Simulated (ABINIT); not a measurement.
Planning a run of ABINIT 10.8.3 on SnS2 (Berndtite-2T). The input:

```
acell 3*1.0 Angstrom
rprim 
  3.639000000016 -0.000000000004 0.000000000000
  -1.819500000005 3.151466444388 0.000000000000
  0.000000000000 0.000000000000 5.868000000000
ntypat 2
znucl 50 16
natom 3
typat 1 2 2
xred 
  0.000000000000 0.000000000000 0.000000000000
  0.333333333333 0.666666666667 0.250000000000
  0.666666666667 0.333333333333 0.750000000000
pp_dirpath "pseudos"
pseudos "Sn.upf, S.upf"
ecut 32
ngkpt 3 3 2
nshiftk 1
shiftk 0 0 0
kptopt 1
chksymbreak 0
istwfk *1
occopt 1
irdwfk 1
optdriver 3
nband 106
ecuteps 5.6
inclvkb 2
awtr 1
symchi 1
ppmfrq 50 eV
indata_prefix "in"
outdata_prefix "out"
tmpdata_prefix "tmp"
```

The database entry behind the starting cell differs from later determinations by our own check (c about 0.5 % short), so it need not match the best structure at ambient conditions.

```sh
OMP_NUM_THREADS=1 mpirun -n 4 abinit run.abi > log
```

How long will it take on 4 MPI ranks of Arm Neoverse V1, shared host, and how much memory?

It took 16 s; on shared hardware allow 8.2 s to 33 s. Peak host memory was 0.67 GiB.

[Paths, hosts, dates, memory and timing lines, banners, echoed tables and standing remarks are left out of the program output.]

[Logs are printed without paths, hosts, clocks, repeated set-up lines and the standing remarks that a program may print on its own settings, such as how far it seeks lower states.]

[Runs of the session that timed out or met a known fault of the program may be left out.]

[Hosts, paths, dates, database ids (printed as entryN), source tags and the programs' standing remarks are cut or masked in the printed files.]

[G0W0 gaps are taken among the corrected bands and points alone; a level outside them can change the order at an edge.]

[Where the unnamed code stands beside ABINIT at settings called matched, ABINIT's density can come from a denser mesh and the files from another edition; pairs whose starting gaps differed by over 0.03 eV were left out, so agreement reads better than it is.]
